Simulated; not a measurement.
# PbSe (Clausthalite): lattice thermal conductivity, RTA xx against temperature, fitted and tested on a withheld row

System: PbSe (Clausthalite), 1 Pb and 1 Se in the cell, space group Fm-3m. Cell as run: a = 4.368, b = 4.368, c = 4.368 Å, angles 60.0, 60.0, 60.0°, 2 atoms. From the study “Phonon transport in PbSe (Clausthalite, Fm-3m)”.

Method: DFT r2SCAN, scalar-relativistic, plane waves, PAW; PAW set soft_1. Settings shared by all rows: cutoff 500 eV, 6×6×6 k-mesh, fixed occupations, search for lower states off, third order supercell 3×3×3, pair cutoff 4.518 Å, distances inside cutoff 2, atoms in the supercell 54, q-mesh of the transport sums 17×17×17, isotopes natural, dipole term asked on, 6×6×6 q-mesh, PAW set soft 1. The program's warnings: rigid motions undeclared. A measured thermal conductivity near room temperature is 2 W/m/K (arXiv:1611.05714); the calculated 1.27 W/m/K differs by -36 %. The relaxed cell is 3 % larger in volume than the database cell, which softens most phonons and usually lowers κ; no run here tested that. Missing scattering can't explain a value that is too low; the supercell, the cutoff, the meshes, the functional and the use of 0 K frequencies can. The conductivities include the coherence part between close branches; the shares for grains, isotopes, branches and paths are of the relaxation-time populations alone.

Results; the value marked ? is withheld:

```tsv
temperature (K)	lattice thermal conductivity, RTA xx (W/m/K)
100	2.846
150	1.979
200	1.536
300	?
400	0.866
500	0.732
600	0.642
800	0.528
```

What lattice thermal conductivity, RTA xx should the row at temperature = 300 K hold? Fit a suitable law to the other rows.

**Law.** When phonons scatter mainly on other phonons, their number grows with T and κ falls roughly as 1/T at high temperature, a straight line of ln κ against ln T. Only rows from 300 K up are used. In symbols, ln κ = c0 + c1 ln T, with lattice thermal conductivity, RTA xx in W/m/K.

**Fit.** Least squares on 4 rows: the means are 6.3219 for ln T and -0.38445 for ln κ; the sums about the means are Sxx = 0.257854 and Sxy = -0.183874. So c1 = Sxy/Sxx = -0.7131 and c0 = -0.38445 − c1 × 6.3219 = 4.12367.

```tsv
temperature (K)	ln T	ln κ	computed	fit	computed − fit
400	5.9915	-0.1439	0.866	0.8617	0.0043
500	6.2146	-0.3120	0.732	0.7349	-0.0029
600	6.3969	-0.4432	0.642	0.6454	-0.0034
800	6.6846	-0.6387	0.528	0.5257	0.0023
```

The exponent is c1 = -0.713, against −1 for the simple law.

**Prediction.** At temperature = 300 K, ln T = 5.7038, the fit gives ln κ = 0.0563, so the law predicts 1.0579 W/m/K. The computed value is 1.090 W/m/K, 0.0321 above the prediction (3.0 % of it). The row lies beyond the fitted rows, so this is an extrapolation.

So the prediction fails: the law follows the fitted rows but not this one.

Run time: 3.5 min on 1 × NVIDIA GB200 (shared by up to 2 runs) with 18 threads of Arm Neoverse V2, shared host (finite-displacement phonons and thermal conductivity, r2SCAN, PbSe, 2 atoms in the unit cell, k-mesh 6×6×6, cutoff 500 eV, q-mesh 6×6×6, third-order supercell 3×3×3, dense mesh 17×17×17).

[Logs are printed without paths, hosts, clocks, repeated set-up lines and the standing remarks that a program may print on its own settings, such as how far it seeks lower states.]

[Hosts, paths, dates, database ids (printed as entryN), source tags and the programs' standing remarks are cut or masked in the printed files.]

[A step with changed settings may run another functional than the one named; its input shows which.]
